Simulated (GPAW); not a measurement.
# Collinear magnetic orders of TbTe3 with GPAW, part 2 of 2

Aim: find out whether TbTe3 carries moments, and which collinear order costs least.

GPAW 26.7.0; PBE with U = 6 eV on Tb f; plane waves with GPAW's PAW setups, scalar-relativistic.

So far. Step 2 (Run 1 (ferro ++)): After 25 cycles the largest moment stands at 5.98 μB.

## Step 3: Run 2 (antiferro +-)

Another pattern of signs weighs the neighbour shells otherwise.

File order2.py:

```python
import json
import numpy as np
from ase import Atoms
from ase.parallel import paropen, parprint
from gpaw import GPAW

atoms = Atoms(['Tb', 'Tb', 'Te', 'Te', 'Te', 'Te', 'Te', 'Te'],
    cell=[[2.16849227, -13.16554245, 0.0],
         [2.16849227, 13.16554245, 0.0],
         [0.0, 0.0, 4.33865721]],
    scaled_positions=[[0.17121879, 0.82878121, 0.75],
         [0.82878121, 0.17121879, 0.25],
         [0.92464597, 0.07535403, 0.75],
         [0.07535403, 0.92464597, 0.25],
         [0.57533247, 0.42466753, 0.75],
         [0.42466753, 0.57533247, 0.25],
         [0.29318281, 0.7068172, 0.75],
         [0.7068172, 0.29318281, 0.25]],
    pbc=True,
    magmoms=[6.0, -6.0, 0.0, 0.0, 0.0, 0.0, 0.0, 0.0])
atoms.calc = GPAW(mode={'name': 'pw', 'ecut': 700},
    xc='PBE',
    kpts={'size': (6, 6, 6), 'gamma': True},
    occupations={'name': 'fermi-dirac', 'width': 0.1},
    convergence={'density': 1e-05, 'energy': 1e-05},
    maxiter=200,
    setups={'Tb': ':f,6.0'},
    symmetry={'tolerance': 1e-4},
    txt='order2.txt')
e = atoms.get_potential_energy(force_consistent=True)
res = {'free_energy': e, 'energy_sigma0': atoms.get_potential_energy(), 'fermi_energy': atoms.calc.get_fermi_level()}
res['moments'] = atoms.get_magnetic_moments().tolist()
res['total'] = atoms.get_magnetic_moment()
parprint('site moments (muB):', np.round(res['moments'], 3))
parprint(f"total moment: {res['total']:.3f} muB")
parprint(f'free energy: {e:.6f} eV')
atoms.calc.write('order2.gpw')
with paropen('results.json', 'w') as f:
    json.dump(res, f)
```

Run with:

```console
> OMP_NUM_THREADS=1 mpirun -n 4 gpaw python order2.py > order2.log
```

Numbers of over 12 decimals in the logs are rounded to 6 here.

Output:

```text
UserWarning: The angles between your unit-cell vectors are 90.0, 90.0 and 161.3 degrees.  Results may be wrong!  Please Niggli-reduce your unit-cell so that the angles are closer to 90 degrees:

  from ase.build import niggli_reduce
  niggli_reduce(atoms)

UserWarning: The angles between your unit-cell vectors are 90.0, 90.0 and 161.3 degrees.  Results may be wrong!  Please Niggli-reduce your unit-cell so that the angles are closer to 90 degrees:

  from ase.build import niggli_reduce
  niggli_reduce(atoms)

UserWarning: The angles between your unit-cell vectors are 90.0, 90.0 and 161.3 degrees.  Results may be wrong!  Please Niggli-reduce your unit-cell so that the angles are closer to 90 degrees:

  from ase.build import niggli_reduce
  niggli_reduce(atoms)

UserWarning: The angles between your unit-cell vectors are 90.0, 90.0 and 161.3 degrees.  Results may be wrong!  Please Niggli-reduce your unit-cell so that the angles are closer to 90 degrees:

  from ase.build import niggli_reduce
  niggli_reduce(atoms)

site moments (muB): [ 5.981 -5.981  0.01  -0.01  -0.01   0.01   0.015 -0.015]
total moment: -0.000 muB
free energy: -41.545837 eV

--- order2.txt ---
Input parameters:
  mode=PW(ecut=700),
  convergence={'density': 1e-05, 'energy': 1e-05},
  kpts=MonkhorstPack(size=(6, 6, 6), gamma=True),
  maxiter=200,
  occupations=Occupations(name='fermi-dirac', width=0.1),
  setups={'Tb': ':f,6.0'},
  symmetry=Symmetry(tolerance=0.0001),
  xc=XC(name='PBE')

Diagonalizing LCAO Hamiltonian
Converting LCAO to pw mode

                   Tb

                 Te  Te

             TeTe

       Te  Te

         Tb

Atoms  # Å, Bohr magnetons
|   | symbol |        x |          y |        z |    initial magnetic moments |
|---|--------|----------|------------|----------|-----------------------------|
| 0 |     Tb | 2.168492 |   8.657166 | 3.253993 | ( 0.0000,  0.0000,  6.0000) |
| 1 |     Tb | 2.168492 |  -8.657166 | 1.084664 | ( 0.0000,  0.0000, -6.0000) |
| 2 |     Te | 2.168492 | -11.181389 | 3.253993 | ( 0.0000,  0.0000,  0.0000) |
| 3 |     Te | 2.168492 |  11.181389 | 1.084664 | ( 0.0000,  0.0000,  0.0000) |
| 4 |     Te | 2.168492 |  -1.983586 | 3.253993 | ( 0.0000,  0.0000,  0.0000) |
| 5 |     Te | 2.168492 |   1.983586 | 1.084664 | ( 0.0000,  0.0000,  0.0000) |
| 6 |     Te | 2.168492 |   5.445721 | 3.253993 | ( 0.0000,  0.0000,  0.0000) |
| 7 |     Te | 2.168492 |  -5.445721 | 1.084664 | ( 0.0000,  0.0000,  0.0000) |

Unit cell  # Å
| periodic |        x |          y |        z |   lengths |     angles |
|----------|----------|------------|----------|-----------|------------|
|      yes | 2.168492 | -13.165542 | 0.000000 | 13.342933 |  90.000000 |
|      yes | 2.168492 |  13.165542 | 0.000000 | 13.342933 |  90.000000 |
|      yes | 0.000000 |   0.000000 | 4.338657 |  4.338657 | 161.293618 |

Number of symmetries: 2

BZ-sampling:
  Number of BZ points: 216
  Number of IBZ points: 68

  Monkhorst-Pack size: [6, 6, 6]
  Monkhorst-Pack shift: [0.083333, 0.083333, 0.083333]

Plane wave coefficients: 10457
Cutoff: 700.0 eV

Spin-components: 2 (collinear spins)
Bands:           49
Projectors:      46
Spin-degeneracy: 1
Datatype:        complex128

Parallelization:
  kpt:    4
  domain: 1
  band:   1

Density:
  Valence electrons: 74.0
  Components: 2
  Grid points: [84 84 27]
  Charge: 0.0  # |e|

Potential:
  Grid points: [84 84 27]

[... setups left out ...]
Reference energy: -1745974.593837  # eV

eigensolver:
  PPCG
  Converge bands: occupied
  niter=2

density mixing:
  MSR1-Mixer
  Pratt-step length: 0.05
  Maximum mixing coefficient: 0.75
  Old densities: 10
  SVD Regularization: 0.005
  Good broyden scale: 1.0
  Trust region scale: 1.0
  Backstep threshold: 4.0
  History deletion threshold: 6.0
  Fourier metric: weight=20.0, sigma=0.015

occupation numbers:
  Fermi-Dirac:
    width: 0.1000  # eV

poisson solver:
  ecut: 5600.0  # eV

xc functional:
  name: PBE with 2 nearest neighbor stencil

convergence criteria:
- Maximum integral of absolute [dens]ity change: 1e-05 electrons / valence electron
- Maximum [total energy] change in last 3 cyles: 1e-05 eV / valence electron
- Maximum integral of absolute [eigenst]ate change: 4e-08 eV^2 / valence electron
maximum number of iterations: 200

SCF iterations
|iter     |      energy | eigst |  dens |  magmom |
|---------|-------------|-------|-------|---------|
|iter:   1|       0s |  -79.173317 | +0.35 |       |  +0.0000|
|iter:   2|      69s |  -45.144334 | +1.10 | -0.31 |  -0.0000|
|iter:   3|     137s |  -40.820763 | +0.05 | -0.80 |  +0.0000|
|iter:   4|     205s |  -38.032607 | -0.26 | -0.83 |  +0.0000|
|iter:   5|     273s |  -36.659817 | -1.14 | -0.96 |  -0.0000|
|iter:   6|     337s |  -36.663371 | -1.44 | -1.19 |  +0.0000|
|iter:   7|     405s |  -37.802401 | -1.29 | -1.26 |  -0.0000|
|iter:   8|     474s |  -37.157204 | -1.49 | -1.00 |  +0.0000|
|iter:   9|     544s |  -37.665031 | -1.74 | -1.53 |  -0.0004|
|iter:  10|     614s |  -40.633470 | -1.48 | -1.73 |  +0.0253|
|iter:  11|     680s |  -40.669972 | -1.83 | -2.02 |  +0.0161|
|iter:  12|     747s |  -41.074978 | -2.46 | -2.11 |  +0.0129|
|iter:  13|     816s |  -41.347525 | -3.11 | -2.32 |  +0.0089|
|iter:  14|     885s |  -41.493148 | -3.23 | -2.52 |  +0.0036|
|iter:  15|     953s |  -41.508924 | -3.84 | -2.85 |  +0.0007|
|iter:  16|    1024s |  -41.509509 | -4.47 | -3.18 |  -0.0003|
|iter:  17|    1094s |  -41.509605c| -5.23 | -3.52 |  -0.0001|
|iter:  18|    1162s |  -41.509584c| -5.38 | -3.61 |  +0.0000|
|iter:  19|    1229s |  -41.509268c| -4.55 | -3.73 |  -0.0002|
|iter:  20|    1297s |  -41.509520c| -4.86 | -3.61 |  +0.0001|
|iter:  21|    1364s |  -41.509514c| -6.19 | -4.10 |  +0.0001|
|iter:  22|    1432s |  -41.509512c| -7.05 | -4.51 |  +0.0000|
|iter:  23|    1486s |  -41.509512c| -7.32 | -4.79 |  +0.0000|
|iter:  24|    1540s |  -41.509512c| -7.86c| -4.78 |  +0.0000|
|iter:  25|    1570s |  -41.509512c| -7.81c| -5.21c|  -0.0000|

Converged in 25 steps
Energy contributions relative to reference atoms: (reference = -1745974.593837)

Energy contributions:
  Kinetic:         -86.059216
  Coulomb:          70.741676
  Zero:              4.605399
  External:          0.000000
  Xc:              -30.761046
  Entropy:          -0.072649
  Spinorbit:         0.000000
  ----------------------------
  Free energy:     -41.545837
  Extrapolated:    -41.509512

dipole moment: (-0.000369, -0.000002, -0.000368)  # |e|*Ang

Total magnetic moment: (0.000000, 0.000000, -0.000001)

Local magnetic moments
|        x |        y |         z |
|----------|----------|-----------|
| 0.000000 | 0.000000 |  5.981365 |  # Tb   0
| 0.000000 | 0.000000 | -5.981364 |  # Tb   1
| 0.000000 | 0.000000 |  0.010374 |  # Te   2
| 0.000000 | 0.000000 | -0.010374 |  # Te   3
| 0.000000 | 0.000000 | -0.010429 |  # Te   4
| 0.000000 | 0.000000 |  0.010428 |  # Te   5
| 0.000000 | 0.000000 |  0.015288 |  # Te   6
| 0.000000 | 0.000000 | -0.015289 |  # Te   7

Fermi level: 6.876
Eigenvalues  # (at kpt = [0.000, 0.000, 0.000])
| band index |      eig [eV] | occ [0-1] |      eig [eV] | occ [0-1] |
|------------|---------------|-----------|---------------|-----------|
|          0 |       -40.093 |     1.000 |       -40.093 |     1.000 |
|        ... |               |           |               |           |
|         28 |         4.182 |     1.000 |         4.182 |     1.000 |
|         29 |         5.040 |     1.000 |         5.040 |     1.000 |
|         30 |         5.043 |     1.000 |         5.043 |     1.000 |
|         31 |         6.119 |     0.999 |         6.119 |     0.999 |
|         32 |         6.291 |     0.997 |         6.291 |     0.997 |
|         33 |         6.416 |     0.990 |         6.416 |     0.990 |
|         34 |         6.680 |     0.877 |         6.680 |     0.877 |
|         35 |         6.682 |     0.875 |         6.682 |     0.875 |
|         36 |         8.533 |     0.000 |         8.533 |     0.000 |
|         37 |         8.768 |     0.000 |         8.768 |     0.000 |
|         38 |         8.806 |     0.000 |         8.806 |     0.000 |
|         39 |         8.840 |     0.000 |         8.840 |     0.000 |
|         40 |         8.842 |     0.000 |         8.842 |     0.000 |
|         41 |         9.070 |     0.000 |         9.070 |     0.000 |
|         42 |         9.126 |     0.000 |         9.126 |     0.000 |
|         43 |         9.178 |     0.000 |         9.177 |     0.000 |
|        ... |               |           |               |           |
|         48 |         9.636 |     0.000 |         9.442 |     0.000 |

No gap
No difference between direct/indirect transitions
```

The job ended after 28 min (4 MPI ranks of Arm Neoverse V2, shared host; peak memory 4 GiB; 1.8 h of CPU time).

Spin moment in the augmentation sphere by atom:

```
atom  spin moment in the augmentation sphere (μB)
 Tb1                                         5.98
 Tb2                                        -5.98
 Te3                                         0.01
 Te4                                        -0.01
 Te5                                        -0.01
 Te6                                         0.01
 Te7                                         0.02
 Te8                                        -0.02
```

Numbers from this step:

```
magnetization : 0 μB
final state   : antiferromagnetic
```

It lies 0.295 meV a seeded atom over the first start, and its largest moment is 5.98 μB against 5.98 μB.

## Step 4: Run 3 (no spin polarisation)

A run without seeds gives the energy of the state without moments.

nospin.py is the script of step 3 with these lines changed:

```diff
@@ -18,4 +18,3 @@
          [0.7068172, 0.29318281, 0.25]],
-    pbc=True,
-    magmoms=[6.0, -6.0, 0.0, 0.0, 0.0, 0.0, 0.0, 0.0])
+    pbc=True)
 atoms.calc = GPAW(mode={'name': 'pw', 'ecut': 700},
@@ -28,11 +27,7 @@
     symmetry={'tolerance': 1e-4},
-    txt='order2.txt')
+    txt='nospin.txt')
 e = atoms.get_potential_energy(force_consistent=True)
 res = {'free_energy': e, 'energy_sigma0': atoms.get_potential_energy(), 'fermi_energy': atoms.calc.get_fermi_level()}
-res['moments'] = atoms.get_magnetic_moments().tolist()
-res['total'] = atoms.get_magnetic_moment()
-parprint('site moments (muB):', np.round(res['moments'], 3))
-parprint(f"total moment: {res['total']:.3f} muB")
 parprint(f'free energy: {e:.6f} eV')
-atoms.calc.write('order2.gpw')
+atoms.calc.write('nospin.gpw')
 with paropen('results.json', 'w') as f:
```

Run with:

```console
> OMP_NUM_THREADS=1 mpirun -n 4 gpaw python nospin.py > nospin.log
```

Output:

```text
UserWarning: The angles between your unit-cell vectors are 90.0, 90.0 and 161.3 degrees.  Results may be wrong!  Please Niggli-reduce your unit-cell so that the angles are closer to 90 degrees:

  from ase.build import niggli_reduce
  niggli_reduce(atoms)

[...]
|        ... |               |           |
|         28 |         4.182 |     2.000 |
|         29 |         5.064 |     2.000 |
|         30 |         5.067 |     2.000 |
|         31 |         6.246 |     1.978 |
[...]
|         41 |         7.460 |     0.001 |
|         42 |         8.705 |     0.000 |
|         43 |         8.947 |     0.000 |
|        ... |               |           |
|         48 |         9.318 |     0.000 |

No gap
No difference between direct/indirect transitions

[key lines of the parts left out:]
Free energy:     -24.097032
Converged in 32 steps
dipole moment: (-0.000369, -0.000000, -0.000370)  # |e|*Ang
Fermi level: 6.698
```

Run time: 18 min. Hardware: 4 MPI ranks; peak memory 2.7 GiB.

This step gave:

* final state: non-magnetic (no spin polarisation)

It lies 8725 meV a seeded atom over the first start.

## Step 5: Ranking

These are free energies at a smearing of 0.1 eV, so its entropy term is in the differences. They are divided by the number of seeded atoms, so that cells of unlike size compare.

Orders:

```
               start        final state  typed order kept  energy over the lowest (meV a seeded atom)  largest site moment (μB)  net moment (μB a primitive cell)  mesh matched  CPU time (s)
            ferro ++      ferromagnetic               yes                                           0                      5.98                             11.98           yes          7755
        antiferro +-  antiferromagnetic               yes                                       0.295                     5.981                                 0           yes          6660
no spin polarisation       non-magnetic                 -                                        8725                         0                                 0           yes          4349
```

## Step 6: Summary of results

* lowest state found: ferromagnetic (typed ferro ++)
* largest site moment: 5.98 μB
* next state: antiferromagnetic, 0.295 meV a seeded atom higher
* run without spin seeds, over the lowest: 8725 meV a seeded atom

In words: The lowest state found is ferromagnetic, reached from the start ferro ++, with moments up to 5.98 μB. The two lowest states lie so close that the mesh, the functional or spin–orbit coupling could swap them. Under a U a spinless open shell is left with part-filled orbitals, which the U penalises, so its energy is no clean measure of what the moments gain. This is the lowest of 3 finished starts, no proof of the ground state. Open f shells have many stationary orbital fillings, so the state need not be the lowest, and spin-only moments miss the orbital part.

[Logs and program files are shortened in this print: banners, set-up blocks, solver, clock and traceback lines can be left out without a mark of their own.]

[Logs are printed without paths, hosts, clocks, repeated set-up lines and the standing remarks that a program may print on its own settings, such as how far it seeks lower states.]

[Hosts, paths, dates, database ids (printed as entryN), source tags and the programs' standing remarks are cut or masked in the printed files.]

[Where a cell is said to come from a database of computed structures, the database is the Materials Project.]
